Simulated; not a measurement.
# Optical response of a layer of SrPb2N2

Wanted: the polarisability per area and the absorbance of a SrPb2N2 sheet.

Calculated with an electronic-structure code; DFT, PBE, plane-wave PAW, default files, scalar-relativistic, independent-particle optical response without local fields.

**1. Set-up**

The cell holds 5 atoms: 2 Pb, 1 Sr and 2 N. Its edges and angles: a = 3.582 Å, b = 3.582 Å, c = 35.415 Å, α = 90.0°, β = 90.0°, γ = 120.0°. It derives from SrPb2N2. One layer cut from layered SrPb2N2. Vacuum lies along c. The height across the vacuum is the one that the program set for its solve, not the one typed.

**2. Relaxation**

Spectra hang on bond lengths, so the cell is first brought to its minimum.

This step: DFT, PBE, plane-wave PAW, default files, scalar-relativistic, relaxation.

input.yaml

```yaml
crystal:
  lattice:
    - [3.58242795, 0.0, 0.0]
    - [-1.79121398, 3.10247361, 0.0]
    - [0.0, 0.0, 21.80736046]
  atoms:
    - { symbol: Pb, position: [0.0, 0.0, 0.36684862] }
    - { symbol: Pb, position: [0.33333333, 0.66666667, 0.63315138] }
    - { symbol: Sr, position: [0.66666667, 0.33333333, 0.5] }
    - { symbol: "N", position: [0.0, 0.0, 0.5749532] }
    - { symbol: "N", position: [0.33333333, 0.66666667, 0.4250468] }
  periodic: [true, true, false]
kpoints:
  mp_grid: { grid: [9, 9, 1] }
scf:
  occupations: { method: fermi_dirac, width: 0.05 }
hamiltonian:
  xc: pbe
  pseudopotentials: { kind: paw }
output:
  forces: true
  stress: true
relax:
  f_tol: 0.02
  max_steps: 50
  cell: {}
```

Started as:

```console
$ dft run input.yaml --threads 4 --pin off --max-ram 8192MiB --backend cpu --events-out ev --progress --plain --runs-dir out
```

Numbers of over 12 decimals in the logs are rounded to 6 here.

The program printed:

```text
Warning: crystal.periodic: the lattice vector that does not repeat stood 0.000° off the slab's normal, 21.807 Å along it as the deck builds it. The run solves the slab on a vector along the normal, 35.415 Å long, with every atom where it was (on the deck's vector they left 16.00 Å outside them, and the widest stretch free of ions among them is 1.63 Å). A fractional position that the run reports is one of the run's ce [...]
crystal.periodic: the lattice vector that does not repeat stood 0.000° off the slab's normal, 21.807 Å along it as the deck builds it. The run solves the slab on a vector along the normal, 35.415 Å long, with every atom where it was (on the deck's vector they left 16.00 Å outside them, and the widest stretch free of ions among them is 1.63 Å). A fractional position that the run reports is one of the run's cell, which [...]
Engine: dft, aarch64-unknown-linux-gnu
Pseudopotentials: kind: paw
Pseudopotential: Pb, paw, valence charge 14, recommended cutoff 420 eV (normal), Pb.paw
Pseudopotential: Sr, paw, valence charge 10, recommended cutoff 420 eV (normal), Sr.paw
Pseudopotential: N, paw, valence charge 5, recommended cutoff 420 eV (normal), N.paw
Functional definition: PBE
  parameter kappa = 0.804
  parameter beta = 0.066725
  exchange = pbe_x(kappa = kappa, mu = beta*pi^2/3)
  correlation = pbe_c(beta = beta)
Crystal: 5 atoms, lattice volume = 393.613 Å³
Basis set: ecut = 420 eV, 7565 PW (Γ), exchange–correlation on 48×48×480 points (8 copies of the dense FFT grid, shifted against one another)
Bands: 29, of which v1, the nominal top of the filled ones, is band 24 counted from 1 (23 counted from 0)
Symmetry: 12 space group operations
Space group: P-3m1 (ITA 164), of the structure as read, at distance tolerance 7.3e-5 Å
k-points: 12 of 81
Non-local potential: Pb, projectors of the file, l = 0: 2, l = 1: 2, l = 2: 2, l = 3: 2
Non-local potential: Sr, projectors of the file, l = 0: 3, l = 1: 2, l = 2: 2
Non-local potential: N, projectors of the file, l = 0: 2, l = 1: 2, l = 2: 1
PAW form: soft (Blöchl's): semilocal exchange-correlation on the pseudo side does not see the compensation charge
PAW one-centre angular grid: Pb, 590 points (default); XC on 64 Gauss nodes
PAW one-centre angular grid: Sr, 110 points (default); XC on 64 Gauss nodes
PAW one-centre angular grid: N, 110 points (default); XC on 64 Gauss nodes
Initial density: superposition of atomic densities (neutral atoms: chi_scale 0, normalization atom), corrected by the library's trained network
Initial wavefunctions: pseudopotential atomic-orbital guess
Functional: x = pbe(κ = 0.804, μ = 0.219515), c = pbe(β = 0.066725)
SCF iter   1: F=—  HF=-28125.504248 eV  |F-HF|=—  |Δ(HF+E_count)|=         —  Δρ=1.89e-3  dr2=9.65e-2  ethr=1.77e-3  ⟨swp⟩=17.3  Hψ=3017  notcnv=0
preconditioner: auto → Resta (q_TF=auto, 1.921 Å⁻¹)  ε∞=1.8  [insulator: Δε(μ)=1.434 eV  Ē_g=14.658 eV  σ=0.050 eV  W_gap=1.00  n_scr=20 (ndim 8)  ℏωp=12.7 eV  f_vac=0.714  D(μ)=0.00/eV (n_scr^D=0)  ε∞_Penn≈1.8  vacuum switching on, ρ_ref=1.6e-2 e/Å³]
SCF iter   2: F=—  HF=-28125.509429 eV  |F-HF|=—  |Δ(HF+E_count)|=   5.18e-3  Δρ=3.19e-3  dr2=1.47e-1  ethr=2.01e-4  ⟨swp⟩=4.8  Hψ=915  notcnv=0  defer=9
SCF iter   3: F=—  HF=-28125.492114 eV  |F-HF|=—  |Δ(HF+E_count)|=   1.73e-2  Δρ=7.98e-4  dr2=1.35e-3  ethr=2.01e-4  ⟨swp⟩=3.5  Hψ=535  notcnv=0  defer=9
SCF iter   4: F=—  HF=-28125.492499 eV  |F-HF|=—  |Δ(HF+E_count)|=   3.85e-4  Δρ=3.68e-4  dr2=2.54e-4  ethr=2.81e-6  ⟨swp⟩=3.6  Hψ=942  notcnv=0  defer=9
SCF iter   5: F=—  HF=-28125.492759 eV  |F-HF|=—  |Δ(HF+E_count)|=   2.61e-4  Δρ=1.08e-4  dr2=3.98e-5  ethr=5.29e-7  ⟨swp⟩=3.2  Hψ=723  notcnv=0  defer=9
SCF iter   6: F=—  HF=-28125.492866 eV  |F-HF|=—  |Δ(HF+E_count)|=   1.07e-4  Δρ=2.20e-5  dr2=1.70e-6  ethr=8.30e-8  ⟨swp⟩=3.2  Hψ=663  notcnv=0  defer=9
SCF iter   7: F=—  HF=-28125.492868 eV  |F-HF|=—  |Δ(HF+E_count)|=   1.69e-6  Δρ=5.42e-6  dr2=3.03e-7  ethr=3.54e-9  ⟨swp⟩=3.2  Hψ=780  notcnv=0  defer=9
SCF iter   8: F=-28125.492868 eV  HF=-28125.492868 eV  |F-HF|=4.00e-9  |Δ(HF+E_count)|=  6.29e-10  Δρ=1.56e-6  dr2=1.25e-8  ethr=2.08e-10  ⟨swp⟩=7.0  Hψ=1867  notcnv=0
SCF 1 converged in 8 iterations: F = -28125.492868 eV  dr2 = 1.25e-8
  greatest PAW one-centre occupation: 0.987 electrons in one spin orbital (limit 2), on the Sr atom at site 2 (counted from 0), in its partial waves of l = 0
relax step   1: F+E_penalty+E_count = -28125.49286811 eV  Δ(F+E_penalty+E_count) = +0.000e0 eV  max|allowed force component| = 2.241e-1 eV/Å  Δτ_max = 0.0000 Å  P = +1.150 N/m  Ω = 393.613 Å³  fix = [c, alpha, beta]  reactions: c +0.000 N/m  (8 SCF iters, dr2 threshold 1.00e-7 eV, accepted)
Crystal: 5 atoms, lattice volume = 395.964 Å³
Basis set: ecut = 420 eV, 7607 PW (Γ), exchange–correlation on 48×48×480 points (8 copies of the dense FFT grid, shifted against one another)
Initial density: handed on by an earlier stage of this run
Initial wavefunctions: those handed on with the density
iter 1 solved again at ethr=4.80e-5 eV; its pass at ethr=3.10e-3 eV (dr2=2.31e-2 eV) is discarded
SCF iter   1: F=—  HF=-28125.479903 eV  |F-HF|=—  |Δ(HF+E_count)|=         —  Δρ=2.41e-3  dr2=2.16e-2  ethr=4.80e-5  ⟨swp⟩=2.9  Hψ=2621  notcnv=0
preconditioner: auto → Resta (q_TF=auto, 1.919 Å⁻¹)  ε∞=1.8  [insulator: Δε(μ)=1.408 eV  Ē_g=14.512 eV  σ=0.050 eV  W_gap=1.00  n_scr=20 (ndim 8)  ℏωp=12.7 eV  f_vac=0.708  D(μ)=0.00/eV (n_scr^D=0)  ε∞_Penn≈1.8  vacuum switching on, ρ_ref=1.5e-2 e/Å³]
SCF iter   2: F=—  HF=-28125.475733 eV  |F-HF|=—  |Δ(HF+E_count)|=   4.17e-3  Δρ=1.26e-3  dr2=8.97e-3  ethr=4.50e-5  ⟨swp⟩=2.4  Hψ=600  notcnv=0
SCF iter   3: F=—  HF=-28125.477414 eV  |F-HF|=—  |Δ(HF+E_count)|=   1.68e-3  Δρ=1.61e-3  dr2=2.53e-2  ethr=1.87e-5  ⟨swp⟩=3.8  Hψ=899  notcnv=0  defer=1  recentre
SCF iter   4: F=—  HF=-28125.474555 eV  |F-HF|=—  |Δ(HF+E_count)|=   2.86e-3  Δρ=2.92e-4  dr2=2.11e-4  ethr=1.87e-5  ⟨swp⟩=2.7  Hψ=520  notcnv=0  defer=1
SCF iter   5: F=—  HF=-28125.474695 eV  |F-HF|=—  |Δ(HF+E_count)|=   1.40e-4  Δρ=1.13e-4  dr2=3.40e-5  ethr=4.40e-7  ⟨swp⟩=3.2  Hψ=749  notcnv=0  defer=1
SCF iter   6: F=—  HF=-28125.474695 eV  |F-HF|=—  |Δ(HF+E_count)|=   1.84e-7  Δρ=4.05e-5  dr2=3.67e-6  ethr=7.08e-8  ⟨swp⟩=3.3  Hψ=644  notcnv=0  defer=1
SCF iter   7: F=—  HF=-28125.474696 eV  |F-HF|=—  |Δ(HF+E_count)|=   1.10e-6  Δρ=9.20e-6  dr2=7.51e-7  ethr=7.64e-9  ⟨swp⟩=3.0  Hψ=746  notcnv=0  defer=1
SCF iter   8: F=-28125.474696 eV  HF=-28125.474696 eV  |F-HF|=7.27e-9  |Δ(HF+E_count)|=   9.91e-8  Δρ=2.26e-6  dr2=1.46e-8  ethr=1.04e-9  ⟨swp⟩=6.9  Hψ=1659  notcnv=0
[...]
SCF iter   3: F=—  HF=-28125.499595 eV  |F-HF|=—  |Δ(HF+E_count)|=   3.09e-4  Δρ=3.70e-4  dr2=5.18e-4  ethr=4.98e-6  ⟨swp⟩=3.4  Hψ=729  notcnv=0
SCF iter   4: F=—  HF=-28125.499563 eV  |F-HF|=—  |Δ(HF+E_count)|=   3.26e-5  Δρ=2.37e-4  dr2=4.59e-4  ethr=1.08e-6  ⟨swp⟩=2.5  Hψ=523  notcnv=0
SCF iter   5: F=—  HF=-28125.499516 eV  |F-HF|=—  |Δ(HF+E_count)|=   4.63e-5  Δρ=4.37e-5  dr2=2.86e-5  ethr=9.57e-7  ⟨swp⟩=2.1  Hψ=417  notcnv=0
SCF iter   6: F=—  HF=-28125.499508 eV  |F-HF|=—  |Δ(HF+E_count)|=   8.08e-6  Δρ=2.94e-5  dr2=3.59e-6  ethr=5.97e-8  ⟨swp⟩=3.0  Hψ=648  notcnv=0
SCF iter   7: F=—  HF=-28125.499577 eV  |F-HF|=—  |Δ(HF+E_count)|=   6.83e-5  Δρ=2.05e-5  dr2=2.14e-6  ethr=7.47e-9  ⟨swp⟩=3.1  Hψ=832  notcnv=0
SCF iter   8: F=—  HF=-28125.499576 eV  |F-HF|=—  |Δ(HF+E_count)|=   4.50e-7  Δρ=9.09e-6  dr2=3.45e-7  ethr=4.46e-9  ⟨swp⟩=2.3  Hψ=659  notcnv=0
SCF iter   9: F=—  HF=-28125.499576 eV  |F-HF|=—  |Δ(HF+E_count)|=   9.65e-8  Δρ=2.97e-6  dr2=3.55e-8  ethr=7.19e-10  ⟨swp⟩=2.5  Hψ=692  notcnv=0
SCF iter  10: F=—  HF=-28125.499576 eV  |F-HF|=—  |Δ(HF+E_count)|=   8.61e-9  Δρ=3.63e-7  dr2=5.45e-10  ethr=7.40e-11  ⟨swp⟩=3.2  Hψ=802  notcnv=0
SCF iter  11: F=—  HF=-28125.499576 eV  |F-HF|=—  |Δ(HF+E_count)|=  1.46e-10  Δρ=1.11e-7  dr2=2.40e-11  ethr=1.14e-12  ⟨swp⟩=3.6  Hψ=830  notcnv=0
SCF iter  12: F=-28125.499576 eV  HF=-28125.499576 eV  |F-HF|=4.37e-11  |Δ(HF+E_count)|=  5.09e-11  Δρ=3.40e-8  dr2=5.85e-12  ethr=1.00e-12  ⟨swp⟩=10.2  Hψ=2608  notcnv=0
SCF 3 converged in 12 iterations: F = -28125.499576 eV  dr2 = 5.85e-12
relax step   3: F+E_penalty+E_count = -28125.49957611 eV  Δ(F+E_penalty+E_count) = -6.708e-3 eV  max|allowed force component| = 1.226e-2 eV/Å  Δτ_max = 0.0130 Å  P = +0.031 N/m  Ω = 397.590 Å³  energy of the carried Pulay correction = -1.182e-3 eV  fix = [c, alpha, beta]  reactions: c +0.000 N/m  (12 SCF iters, accepted)
[...]
relax step   4: F+E_penalty+E_count = -28125.50080282 eV  Δ(F+E_penalty+E_count) = -1.227e-3 eV  max|allowed force component| = 1.216e-2 eV/Å  Δτ_max = 0.0000 Å  P = +0.052 N/m  Ω = 397.590 Å³  fix = [c, alpha, beta]  reactions: c +0.000 N/m  stress off target by 5.25e-2 N/m on what of the cell is left free  SCF on the basis re-selected at this cell (its energy is not comparable with the rows above)  (8 SCF iters)
[...]
relax step   5: F+E_penalty+E_count = -28125.50074625 eV  Δ(F+E_penalty+E_count) = +5.656e-5 eV  max|allowed force component| = 4.850e-3 eV/Å  Δτ_max = 0.0018 Å  P = +0.014 N/m  Ω = 397.891 Å³  energy of the carried Pulay correction = -9.014e-5 eV  fix = [c, alpha, beta]  reactions: c +0.000 N/m  (6 SCF iters, dr2 threshold 2.75e-9 eV, accepted)
iter 1 solved again at ethr=7.87e-6 eV; its pass at ethr=3.10e-3 eV (dr2=3.78e-3 eV) is discarded
SCF iter   1: F=—  HF=-28125.500815 eV  |F-HF|=—  |Δ(HF+E_count)|=         —  Δρ=1.05e-5  dr2=4.16e-7  ethr=7.87e-6  ⟨swp⟩=4.7  Hψ=4070  notcnv=0
eigensolver tolerance schedule: the retry pair's looser diagonalisation over-reported the residual by 9091.44 of it (diagonalisation noise at an unbounded share of the residual, at the tolerance the schedule requests for it); recorded, not acted on — ethr = c·dr2/N_el stays at c = 1.0e-1
preconditioner: auto → Resta (q_TF=auto, 1.918 Å⁻¹)  ε∞=1.7  [insulator: Δε(μ)=1.362 eV  Ē_g=14.583 eV  σ=0.050 eV  W_gap=1.00  n_scr=20 (ndim 8)  ℏωp=12.6 eV  f_vac=0.713  D(μ)=0.00/eV (n_scr^D=0)  ε∞_Penn≈1.7  vacuum switching on, ρ_ref=1.5e-2 e/Å³]
SCF iter   2: F=—  HF=-28125.500862 eV  |F-HF|=—  |Δ(HF+E_count)|=   4.69e-5  Δρ=1.49e-5  dr2=1.14e-6  ethr=8.66e-10  ⟨swp⟩=6.3  Hψ=1568  notcnv=0
SCF iter   3: F=—  HF=-28125.500863 eV  |F-HF|=—  |Δ(HF+E_count)|=   1.15e-6  Δρ=4.18e-6  dr2=1.29e-7  ethr=8.66e-10  ⟨swp⟩=2.3  Hψ=463  notcnv=0
SCF iter   4: F=—  HF=-28125.500863 eV  |F-HF|=—  |Δ(HF+E_count)|=   1.59e-7  Δρ=4.06e-6  dr2=6.99e-8  ethr=2.69e-10  ⟨swp⟩=2.5  Hψ=488  notcnv=0
SCF iter   5: F=—  HF=-28125.500865 eV  |F-HF|=—  |Δ(HF+E_count)|=   2.29e-6  Δρ=1.66e-6  dr2=9.97e-9  ethr=1.46e-10  ⟨swp⟩=2.9  Hψ=558  notcnv=0
SCF iter   6: F=—  HF=-28125.500867 eV  |F-HF|=—  |Δ(HF+E_count)|=   1.65e-6  Δρ=5.46e-7  dr2=1.13e-9  ethr=2.08e-11  ⟨swp⟩=2.9  Hψ=713  notcnv=0
SCF iter   7: F=—  HF=-28125.500867 eV  |F-HF|=—  |Δ(HF+E_count)|=   3.01e-8  Δρ=2.36e-7  dr2=2.37e-10  ethr=2.36e-12  ⟨swp⟩=3.2  Hψ=726  notcnv=0
SCF iter   8: F=—  HF=-28125.500867 eV  |F-HF|=—  |Δ(HF+E_count)|=   8.13e-9  Δρ=1.87e-7  dr2=1.46e-10  ethr=1.00e-12  ⟨swp⟩=1.2  Hψ=364  notcnv=0
SCF iter   9: F=—  HF=-28125.500867 eV  |F-HF|=—  |Δ(HF+E_count)|=  1.09e-11  Δρ=1.32e-7  dr2=7.37e-11  ethr=1.00e-12  ⟨swp⟩=1.2  Hψ=354  notcnv=0
SCF iter  10: F=-28125.500867 eV  HF=-28125.500867 eV  |F-HF|=1.09e-11  |Δ(HF+E_count)|=  4.37e-11  Δρ=3.51e-8  dr2=6.04e-12  ethr=1.00e-12  ⟨swp⟩=9.5  Hψ=2763  notcnv=0
SCF 6 converged in 10 iterations: F = -28125.500867 eV  dr2 = 6.04e-12
relax step   6: F+E_penalty+E_count = -28125.50086682 eV  Δ(F+E_penalty+E_count) = -1.206e-4 eV  max|allowed force component| = 4.841e-3 eV/Å  Δτ_max = 0.0000 Å  P = +0.015 N/m  Ω = 397.891 Å³  fix = [c, alpha, beta]  reactions: c +0.000 N/m  stress off target by 1.45e-2 N/m on what of the cell is left free  SCF on the basis re-selected at this cell (its energy is not comparable with the rows above)  (10 SCF iters)
basis re-selected at this cell: Δ(F+E_penalty+E_count) = -1.206e-4 eV, ΔP = +0.001 N/m vs the last step (what re-selecting the basis moved, of the pressure what is left beyond the Pulay correction that the steps carried, after the strain that the cell walked since its last selection, with what the two solves' SCF thresholds leave and, on support functions, any second-order correction that the steps lacked; it is no m [...]
SCF converged after 10 iterations
Free energy (F): -28125.500867 eV
Harris-Foulkes:  -28125.500867 eV  (|F-HF|=1.09e-11)
Internal energy: -28125.500867 eV  (E = F + TS)
E sigma→0 (E₀):  -28125.500867 eV
Entropy (-TS):   -0.000000 eV (-0.000 meV/atom)
Fermi energy:    -3.763270 eV
--- Per-component energies (eV) ---
  E_band       = -786.888800
  E_kinetic    = 1079.810195
  E_local      = -116070.833432  (includes V_loc(G=0)·N_el)
  E_nonlocal   = 994.191100
  E_hartree    = 57269.026307
  E_xc         = -734.842254
  E_vxc        = -579.471215  (∫ρ·V_xc dr)
  E_paw        = -23760.209048  (= ΣΔE_a)
  E_vpaw       = -748.638355  (= ΣTr[D̂ρ^β])
  E_aug_tail   = 0.000277  (compensation charges beyond the density's cutoff)
  E_ewald      = 53097.355989
  E_smearing   = -0.000000  (= −TS)
  E_closure    = -0.000000  (closes the sum)
  Σ components = -28125.500867   (vs F -28125.500867, Δ=0.00e0)
--- Forces (eV/Å), atoms counted from 1 ---
  atom   1  Pb    -0.00000000     0.00000000     0.00100032
  atom   2  Pb    -0.00000000     0.00000000    -0.00100032
  atom   3  Sr     0.00000000     0.00000000     0.00000000
  atom   4  N     -0.00000000    -0.00000000     0.00484078
  atom   5  N      0.00000000     0.00000000    -0.00484078
  max |Σ_I F_I| component: 4.05e-18 eV/Å
--- 2D stress c σ (N/m, compression-positive) ---
        0.014542       0.000000      -0.000000
        0.000000       0.014542      -0.000000
       -0.000000      -0.000000       0.000000
  P = ½ c Tr σ = 0.0145 N/m
--- Relaxed structure (4 steps of the walk, 3 accepted, 2 SCFs on fresh bases) ---
  F+E_penalty+E_count = -28125.50086682 eV   max|allowed force component| = 4.841e-3 eV/Å   (the final SCF, on the basis selected at the relaxed cell)
  cell:  # Å, volume = 397.8908 Å³
    - [3.601842, 2.902395568903175e-9, 0]
    - [-1.800921, 3.119287, 0]
    - [0, 0, 35.414721]
  atoms:
    - { symbol: Pb, position: [6.661338153954794e-17, 1.702341981293801e-17, 0.225579] }
    - { symbol: Pb, position: [0.333333, 0.666667, 0.390193] }
    - { symbol: Sr, position: [0.666667, 0.333333, 0.307886] }
    - { symbol: N, position: [6.661338153954794e-17, 1.702341981293801e-17, 0.353842] }
    - { symbol: N, position: [0.333333, 0.666667, 0.261929] }
```

Elapsed: 17 s, on 4 threads of Arm Neoverse V2, shared host; peak memory 0.76 GiB.

With the open boundary the program solves in a cell lengthened to 35.4 Å along the normal; volumes below are of that cell.

Relaxation path:

```tsv
step	energy less that of the first step (eV)	largest force component (eV/Å)	volume (Å³)
1	0.0000	0.2241	393.61
2	0.0182	0.4582	395.96
3	-0.0067	0.0123	397.59
4*	-0.0079	0.0122	397.59
5	-0.0079	0.0049	397.89
6*	-0.0080	0.0048	397.89
```

Relaxation steps marked * repeat the geometry before them on a plane-wave basis chosen anew for their cell, so energy and pressure can jump there. Relaxation step 2 was tried and not accepted.

Forces are held to the 12 operations that the run works with; a distortion that breaks them can't arise in this run.

```tsv
cell as run	before	after	change
a (Å)	3.582	3.602	+0.5 %
b (Å)	3.582	3.602	+0.5 %
```

The atoms that moved most (Å, along periodic axes as changes of fractional coordinates times the final cell, across vacuum about the mean position):

```tsv
atom	dx	dy	dz	length
Pb2	0.000	0.000	0.011	0.011
Pb1	0.000	0.000	-0.011	0.011
N4	0.000	0.000	-0.007	0.007
N5	0.000	0.000	0.007	0.007
```

Final coordinates:

```xyz
5
Lattice="3.6018 0.0000 0.0000 -1.8009 3.1193 0.0000 0.0000 0.0000 35.4147" Properties=species:S:1:pos:R:3
Pb    0.0000    0.0000    7.9888
Pb    0.0000    2.0795   13.8186
Sr    1.8009    1.0398   10.9037
N     0.0000    0.0000   12.5312
N     0.0000    2.0795    9.2761
```

The relaxation ends with a largest force component of 0.0048 eV/Å.

[end of part 1 of 2]

[Logs are printed without paths, hosts, clocks, repeated set-up lines and the standing remarks that a program may print on its own settings, such as how far it seeks lower states.]

[Hosts, paths, dates, database ids (printed as entryN), source tags and the programs' standing remarks are cut or masked in the printed files.]
